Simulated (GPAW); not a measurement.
# B K-edge XANES of YB2 (P6/mmm), part 2 of 2

What does one-electron theory with a core hole give for the B K edge of YB2 (P6/mmm)?

GPAW 26.7.0; X-ray absorption from dipole matrix elements to empty bands, plane-wave PAW LDA.

So far. Step 5 (Spectrum with XCH, B atom 2): The total-energy difference is 189.91 eV. One term is added: -5.56 eV, since the hole is spin-paired here and a spin-polarised one costs that much less in the free atom (computed apart). The photon energy is then 184.35 eV. The functional leaves an error in such absolute values: in the free atom LDA prices this hole 2.2 eV below PBE (computed apart), and PBE is itself good to a few eV. Step 6 (Spectrum with FCH, B atom 2): The scaled spectrum changes by 4 % r.m.s.

**7. Spectrum with HCH, B atom 2**

The holes are 5.7 Å apart. The data set carries half a charge, which charge=0 leaves uncompensated but for the background. Half a hole is Slater's transition state, a compromise that weakens the attraction. After the field has converged, empty bands are computed with the density fixed and the dipole matrix elements are summed.

Changed against the first core-hole run: core hole from full to half.

Contents of xas.py:

```python
import numpy as np
from ase import Atoms
from ase.parallel import parprint, paropen
from gpaw import GPAW, PW, FermiDirac, Mixer, MixerDif, setup_paths
from gpaw.test import gen
setup_paths.insert(0, '.')
gen('B', name='hch1s', xcname='LDA', corehole=(1, 0, 0.5), write_xml=True)
from gpaw.mpi import world
world.barrier()

atoms = Atoms('Y6B12',
    cell=[[-4.9563, 2.86152114, 0],
     [-4.9563, -2.86152114, 0],
     [0, 0, 7.693]],
    scaled_positions=[[0, 0, 0],
     [0.33333333, 0.33333333, 0],
     [0, 0, 0.5],
     [0.66666667, 0.66666667, 0],
     [0.33333333, 0.33333333, 0.5],
     [0.66666667, 0.66666667, 0.5],
     [0, 0.66666667, 0.25],
     [0.33333333, 0, 0.25],
     [0, 0.66666667, 0.75],
     [0.66666667, 0.33333333, 0.25],
     [0.33333333, 0, 0.75],
     [0.66666667, 0.33333333, 0.75],
     [0.33333333, 0.66666667, 0.25],
     [0.66666667, 0, 0.25],
     [0.33333333, 0.66666667, 0.75],
     [0, 0.33333333, 0.25],
     [0.66666667, 0, 0.75],
     [0, 0.33333333, 0.75]],
    pbc=True)
atoms.calc = calc = GPAW(legacy_gpaw=True, mode=PW(430, force_complex_dtype=True), xc='LDA', setups={6: 'hch1s'},
    kpts={'size': (5, 5, 3), 'gamma': True}, occupations=FermiDirac(0.1),
    charge=0, mixer=Mixer(0.1, 5, 50), maxiter=150,
    convergence={'density': 0.0001, 'eigenstates': 1e-6}, txt='scf.txt')
energy = atoms.get_potential_energy() + calc.get_reference_energy()
ef = calc.get_fermi_level()
out = dict(energy=energy, fermi=ef, forces=atoms.get_forces().tolist())
parprint(f'all-electron energy {energy:.4f} eV, Fermi level {ef:.4f} eV')
ev = np.array([[calc.get_eigenvalues(k, s) for k in range(len(calc.get_ibz_k_points()))] for s in range(calc.get_number_of_spins())])
out['homo'], out['lumo'], out['counts'] = ev[ev < ef].max(), ev[ev > ef].min(), sorted(set((ev < ef).sum((0, 2)).tolist()))
out['filled'] = (ev[:, 0] < ef).sum(1).tolist()

from ase.units import Ha
from gpaw.xas import dipole_matrix_elements
nb = int(calc.get_number_of_electrons() / 2) + 163
top, nb = nb, nb + 8 + nb // 12
nscf = calc.fixed_density(kpts={'size': (6, 6, 4), 'gamma': True}, nbands=nb,
    convergence={'bands': top, 'eigenstates': 5e-3}, maxiter=60, txt='nscf.txt')
cell = atoms.cell.array
ops = [cell.T @ U.T @ np.linalg.inv(cell.T) for U in nscf.wfs.kd.symmetry.op_scc]
E = np.arange(-6, 34, 0.1)
fwhm = np.interp(E, [4, 25], [0.9, 3.5])
Y, X, zero, highest = 0, 0, 1e9, 1e9
for spin in range(nscf.get_number_of_spins()):
    wfs = nscf.wfs
    mine = wfs.bd.get_slice()  # this rank's bands
    A = dipole_matrix_elements(wfs.setups[6])
    eps = np.zeros((wfs.kd.nibzkpts, nb))
    d = np.zeros((3, A.shape[1], wfs.kd.nibzkpts, nb), complex)
    for kpt in wfs.kpt_u:
        if kpt.s == spin and 6 in kpt.P_ani:
            eps[kpt.k, mine] = kpt.eps_n * Ha
            d[:, :, kpt.k, mine] = (kpt.weight * wfs.nspins / 2) ** 0.5 * np.inner(A, kpt.P_ani[6])
    world.sum(eps)
    world.sum(d)
    T = np.einsum('amkn,bmkn->abkn', d, d.conj()).real
    T = sum(np.einsum('ai,ijkn,bj->abkn', R, T, R) for R in ops) / len(ops)
    empty = eps > ef
    zero, highest = min(zero, eps[empty].min()), min(highest, eps[:, top - 1].min())
    lines = [(eps, T, empty)] if spin == 0 else lines + [(eps, T, empty)]
for eps, T, empty in lines:
    f = np.einsum('aakn->akn', T).reshape(3, -1)
    x = eps.ravel() - zero
    w = np.interp(x, E, fwhm) / 2.35482
    g = np.exp(-0.5 * ((E[:, None] - x) / w) ** 2) / (w * (2 * np.pi) ** 0.5)
    Y = Y + (f * empty.ravel()) @ g.T
    X = X + (f * ~empty.ravel()) @ g.T
out.update(E=E.round(2).tolist(), xas=Y.tolist(), xes=X.tolist(), zero=zero, valid=highest - zero, nk=len(eps), nb=nb)
for i in range(0, len(E), 10):
    parprint(f'{E[i]:7.2f}', *(f'{v:10.3e}' for v in Y[:, i]))
import json
with paropen('out.json', 'w') as f:
    json.dump(out, f)
```

Run with:

```bash
OMP_NUM_THREADS=1 mpirun -n 4 gpaw python xas.py
```

Run time: 5.7 min. Hardware: 4 MPI ranks of Intel Xeon Platinum 8375C at 2.90GHz (Ice Lake), shared host; peak memory 0.93 GiB; 23 min of CPU time.

| E (eV) | first run | this run |
| --- | --- | --- |
| -2.0 | 0.00 | 0.00 |
| -1.0 | 0.00 | 0.00 |
| 0.0 | 0.16 | 0.16 |
| 1.0 | 0.22 | 0.20 |
| 2.0 | 0.65 | 0.31 |
| 3.0 | 0.95 | 0.74 |
| 4.0 | 0.98 | 0.68 |
| 5.0 | 1.44 | 0.86 |
| 6.0 | 1.93 | 1.19 |
| 7.0 | 2.08 | 1.73 |
| 8.0 | 1.70 | 1.69 |
| 9.0 | 1.70 | 1.60 |
| 10.0 | 1.68 | 1.73 |
| 11.0 | 1.40 | 1.87 |
| 12.0 | 1.00 | 1.54 |
| 13.0 | 0.87 | 1.22 |
| 14.0 | 0.73 | 1.07 |
| 15.0 | 0.62 | 0.93 |
| 16.0 | 0.53 | 0.76 |
| 17.0 | 0.42 | 0.58 |
| 18.0 | 0.37 | 0.45 |
| 19.0 | 0.37 | 0.41 |
| 20.0 | 0.43 | 0.42 |
| 21.0 | 0.54 | 0.50 |
| 22.0 | 0.68 | 0.64 |
| 23.0 | 0.76 | 0.76 |
| 24.0 | 0.74 | 0.81 |
| 25.0 | 0.64 | 0.76 |
| 26.0 | 0.52 | 0.65 |
| 27.0 | 0.45 | 0.54 |
| 28.0 | 0.44 | 0.50 |
| 29.0 | 0.47 | 0.52 |
| 30.0 | 0.50 | 0.54 |
| 31.0 | 0.50 | 0.54 |
| 32.0 | 0.51 | 0.53 |

Against the first run the r.m.s. difference is 28 %. A shift of +1.2 eV leaves 16 %. Another feature, at 10.8 eV (1.88), becomes the highest below 16 eV; the one at 6.7 eV (2.14) is now at 7.4 eV (1.81).

**8. Cell without a hole, the energy reference**

The cell and mesh change for the next run, so it gets a reference energy of its own.

Contents of scf.py:

```python
import numpy as np
from ase import Atoms
from ase.parallel import parprint, paropen
from gpaw import GPAW, PW, FermiDirac, Mixer, MixerDif, setup_paths
from gpaw.test import gen
setup_paths.insert(0, '.')
gen('B', name='nch1s', xcname='LDA', corehole=(1, 0, 0), write_xml=True)
from gpaw.mpi import world
world.barrier()

atoms = Atoms('YB2',
    cell=[[3.3042, 0, 0],
     [-1.6521, 2.86152114, 0],
     [0, 0, 3.8465]],
    scaled_positions=[[0, 0, 0],
     [0.66666667, 0.33333333, 0.5],
     [0.33333333, 0.66666667, 0.5]],
    pbc=True)
atoms.calc = calc = GPAW(legacy_gpaw=True, mode=PW(430, force_complex_dtype=True), xc='LDA', setups={1: 'nch1s'},
    kpts={'size': (9, 9, 6), 'gamma': True}, occupations=FermiDirac(0.1),
    charge=0, mixer=Mixer(0.1, 5, 50), maxiter=150,
    convergence={'density': 0.0001, 'eigenstates': 1e-6}, txt='scf.txt')
energy = atoms.get_potential_energy() + calc.get_reference_energy()
ef = calc.get_fermi_level()
out = dict(energy=energy, fermi=ef, forces=atoms.get_forces().tolist())
parprint(f'all-electron energy {energy:.4f} eV, Fermi level {ef:.4f} eV')
ev = np.array([[calc.get_eigenvalues(k, s) for k in range(len(calc.get_ibz_k_points()))] for s in range(calc.get_number_of_spins())])
out['homo'], out['lumo'], out['counts'] = ev[ev < ef].max(), ev[ev > ef].min(), sorted(set((ev < ef).sum((0, 2)).tolist()))
out['filled'] = (ev[:, 0] < ef).sum(1).tolist()
import json
with paropen('out.json', 'w') as f:
    json.dump(out, f)
```

Run with:

```bash
OMP_NUM_THREADS=1 mpirun -n 4 gpaw python scf.py
```

The job ended after 4.7 s (4 MPI ranks; peak memory 0.18 GiB).

**9. Spectrum with XCH, B atom 2**

A smaller cell brings the holes closer; here they are 3.3 Å apart.

Changed against the first core-hole run: supercell atoms from 18 to 3; the field's mesh follows (5×5×3 to 9×9×6).

Contents of xas.py:

```python
import numpy as np
from ase import Atoms
from ase.parallel import parprint, paropen
from gpaw import GPAW, PW, FermiDirac, Mixer, MixerDif, setup_paths
from gpaw.test import gen
setup_paths.insert(0, '.')
gen('B', name='fch1s', xcname='LDA', corehole=(1, 0, 1), write_xml=True)
from gpaw.mpi import world
world.barrier()

atoms = Atoms('YB2',
    cell=[[3.3042, 0, 0],
     [-1.6521, 2.86152114, 0],
     [0, 0, 3.8465]],
    scaled_positions=[[0, 0, 0],
     [0.66666667, 0.33333333, 0.5],
     [0.33333333, 0.66666667, 0.5]],
    pbc=True)
atoms.calc = calc = GPAW(legacy_gpaw=True, mode=PW(430, force_complex_dtype=True), xc='LDA', setups={1: 'fch1s'},
    kpts={'size': (9, 9, 6), 'gamma': True}, occupations=FermiDirac(0.1),
    charge=-1, mixer=Mixer(0.1, 5, 50), maxiter=150,
    convergence={'density': 0.0001, 'eigenstates': 1e-6}, txt='scf.txt')
energy = atoms.get_potential_energy() + calc.get_reference_energy()
ef = calc.get_fermi_level()
out = dict(energy=energy, fermi=ef, forces=atoms.get_forces().tolist())
parprint(f'all-electron energy {energy:.4f} eV, Fermi level {ef:.4f} eV')
ev = np.array([[calc.get_eigenvalues(k, s) for k in range(len(calc.get_ibz_k_points()))] for s in range(calc.get_number_of_spins())])
out['homo'], out['lumo'], out['counts'] = ev[ev < ef].max(), ev[ev > ef].min(), sorted(set((ev < ef).sum((0, 2)).tolist()))
out['filled'] = (ev[:, 0] < ef).sum(1).tolist()

from ase.units import Ha
from gpaw.xas import dipole_matrix_elements
nb = int(calc.get_number_of_electrons() / 2) + 30
top = nb
nscf = calc.fixed_density(kpts={'size': (11, 11, 8), 'gamma': True},
    convergence={'eigenstates': 1.0}, txt='nscf.txt')
nscf.diagonalize_full_hamiltonian(nbands=nb)
cell = atoms.cell.array
ops = [cell.T @ U.T @ np.linalg.inv(cell.T) for U in nscf.wfs.kd.symmetry.op_scc]
E = np.arange(-6, 34, 0.1)
fwhm = np.interp(E, [4, 25], [0.9, 3.5])
Y, X, zero, highest = 0, 0, 1e9, 1e9
for spin in range(nscf.get_number_of_spins()):
    wfs = nscf.wfs
    mine = wfs.bd.get_slice()  # this rank's bands
    A = dipole_matrix_elements(wfs.setups[1])
    eps = np.zeros((wfs.kd.nibzkpts, nb))
    d = np.zeros((3, A.shape[1], wfs.kd.nibzkpts, nb), complex)
    for kpt in wfs.kpt_u:
        if kpt.s == spin and 1 in kpt.P_ani:
            eps[kpt.k, mine] = kpt.eps_n * Ha
            d[:, :, kpt.k, mine] = (kpt.weight * wfs.nspins / 2) ** 0.5 * np.inner(A, kpt.P_ani[1])
    world.sum(eps)
    world.sum(d)
    T = np.einsum('amkn,bmkn->abkn', d, d.conj()).real
    T = sum(np.einsum('ai,ijkn,bj->abkn', R, T, R) for R in ops) / len(ops)
    empty = eps > ef
    zero, highest = min(zero, eps[empty].min()), min(highest, eps[:, top - 1].min())
    lines = [(eps, T, empty)] if spin == 0 else lines + [(eps, T, empty)]
for eps, T, empty in lines:
    f = np.einsum('aakn->akn', T).reshape(3, -1)
    x = eps.ravel() - zero
    w = np.interp(x, E, fwhm) / 2.35482
    g = np.exp(-0.5 * ((E[:, None] - x) / w) ** 2) / (w * (2 * np.pi) ** 0.5)
    Y = Y + (f * empty.ravel()) @ g.T
    X = X + (f * ~empty.ravel()) @ g.T
out.update(E=E.round(2).tolist(), xas=Y.tolist(), xes=X.tolist(), zero=zero, valid=highest - zero, nk=len(eps), nb=nb)
for i in range(0, len(E), 10):
    parprint(f'{E[i]:7.2f}', *(f'{v:10.3e}' for v in Y[:, i]))
import json
with paropen('out.json', 'w') as f:
    json.dump(out, f)
```

Run with:

```bash
OMP_NUM_THREADS=1 mpirun -n 4 gpaw python xas.py
```

Wall time 19 s (4 MPI ranks); peak memory 0.26 GiB.

These settings depart from the first run's and aren't meant as converged.

The scaled spectrum changes by 33 % r.m.s. Another feature, at 9.2 eV (2.24), becomes the highest below 16 eV; the one at 6.7 eV (2.14) is now at 6.0 eV (2.15).

| E (eV) | first run | this run |
| --- | --- | --- |
| -2.0 | 0.00 | 0.00 |
| -0.5 | 0.03 | 0.05 |
| 1.0 | 0.22 | 0.80 |
| 2.5 | 0.98 | 1.18 |
| 4.0 | 0.98 | 1.36 |
| 5.5 | 1.69 | 2.05 |
| 7.0 | 2.08 | 1.66 |
| 8.5 | 1.68 | 1.99 |
| 10.0 | 1.68 | 1.72 |
| 11.5 | 1.17 | 0.38 |
| 13.0 | 0.87 | 0.38 |
| 14.5 | 0.67 | 0.43 |
| 16.0 | 0.53 | 0.39 |
| 17.5 | 0.38 | 0.39 |
| 19.0 | 0.37 | 0.50 |
| 20.5 | 0.48 | 0.76 |
| 22.0 | 0.68 | 0.86 |
| 23.5 | 0.76 | 0.65 |
| 25.0 | 0.64 | 0.44 |
| 26.5 | 0.48 | 0.41 |
| 28.0 | 0.44 | 0.44 |
| 29.5 | 0.49 | 0.46 |
| 31.0 | 0.50 | 0.51 |

**10. What the core hole does**

Both curves are counted from their own zero, so only the shift of weight within the empty states shows.

| E (eV) | no hole | XCH |
| --- | --- | --- |
| -2.0 | 0.00 | 0.00 |
| -1.0 | 0.00 | 0.00 |
| 0.0 | 0.21 | 0.16 |
| 1.0 | 0.19 | 0.22 |
| 2.0 | 0.24 | 0.65 |
| 3.0 | 0.60 | 0.95 |
| 4.0 | 0.52 | 0.98 |
| 5.0 | 0.61 | 1.44 |
| 6.0 | 0.76 | 1.93 |
| 7.0 | 1.14 | 2.08 |
| 8.0 | 1.42 | 1.70 |
| 9.0 | 1.43 | 1.70 |
| 10.0 | 1.44 | 1.68 |
| 11.0 | 1.75 | 1.40 |
| 12.0 | 1.85 | 1.00 |
| 13.0 | 1.58 | 0.87 |
| 14.0 | 1.43 | 0.73 |
| 15.0 | 1.37 | 0.62 |
| 16.0 | 1.20 | 0.53 |
| 17.0 | 0.88 | 0.42 |
| 18.0 | 0.62 | 0.37 |
| 19.0 | 0.50 | 0.37 |
| 20.0 | 0.47 | 0.43 |
| 21.0 | 0.52 | 0.54 |
| 22.0 | 0.64 | 0.68 |
| 23.0 | 0.78 | 0.76 |
| 24.0 | 0.88 | 0.74 |
| 25.0 | 0.88 | 0.64 |
| 26.0 | 0.79 | 0.52 |
| 27.0 | 0.67 | 0.45 |
| 28.0 | 0.61 | 0.44 |
| 29.0 | 0.61 | 0.47 |
| 30.0 | 0.63 | 0.50 |
| 31.0 | 0.61 | 0.50 |
| 32.0 | 0.58 | 0.51 |

With each curve scaled to its own mean, the area from −2 to 6 eV with the hole is 5.3 against 2.7, and the centre of weight from −1 to 20 eV moves by -2.1 eV: the hole pulls the absorber's empty states down.

**11. What came out**

```yaml
absorber_and_edge: B K, atom 2 of the ground-state input (counted from 1)
surroundings: 3 B at 1.91 Å (trigonal planar, site symmetry -6m2)
highest_intensity_below_16_ev: 6.7 eV above the zero, height 2.14
photon_energy_of_the_zero_with_the_added_terms: 184.4 eV (raw 189.9 eV; LDA puts this hole about 2 eV below PBE, itself good to a few eV)
```

What this shows: The B K edge of atom 2, with 3 B at 1.91 Å (trigonal planar, site symmetry -6m2), has its highest intensity of the first 16 eV at 6.7 eV above the zero, near 191 eV in photon energy (LDA puts this hole about 2 eV below PBE, itself good to a few eV), 2.1 times the mean level of the first 20 eV (Gaussian full width 0.9 eV up to 4 eV, rising linearly to 3.5 eV at 25 eV). With each curve scaled to its own mean, the area from −2 to 6 eV with the hole is 5.3 against 2.7, and the centre of weight from −1 to 20 eV moves by -2.1 eV: the hole pulls the absorber's empty states down. Changing the core hole to FCH alters the shape by 4 % r.m.s., so the result is insensitive to this choice. Changing the core hole from full to half alters the shape by 28 % r.m.s., so the choice matters here. A cell with holes 3.3 Å apart changes the curve by 33 % r.m.s. (21 % after the best shift). At the B K edge of atom 2 polarisation matters most near 9.6 eV, where the curves differ by 1.5 on this scale. The holes are only 5.7 Å apart, so the shape is probably not converged with cell size; no larger cell was run here. The structure is a published determination, not relaxed.

[Logs are printed without paths, hosts, clocks, repeated set-up lines and the standing remarks that a program may print on its own settings, such as how far it seeks lower states.]

[Hosts, paths, dates, database ids (printed as entryN), source tags and the programs' standing remarks are cut or masked in the printed files.]

[Lists of maxima count a maximum above −3 eV only where it reaches 4 % of the highest in the window and stands out from its surroundings by 2 % of it (1.5 % where it reaches 55 %); shoulders and weaker maxima are passed over, and of the rest the first, up to two pre-edge ones and the few strongest are named.]
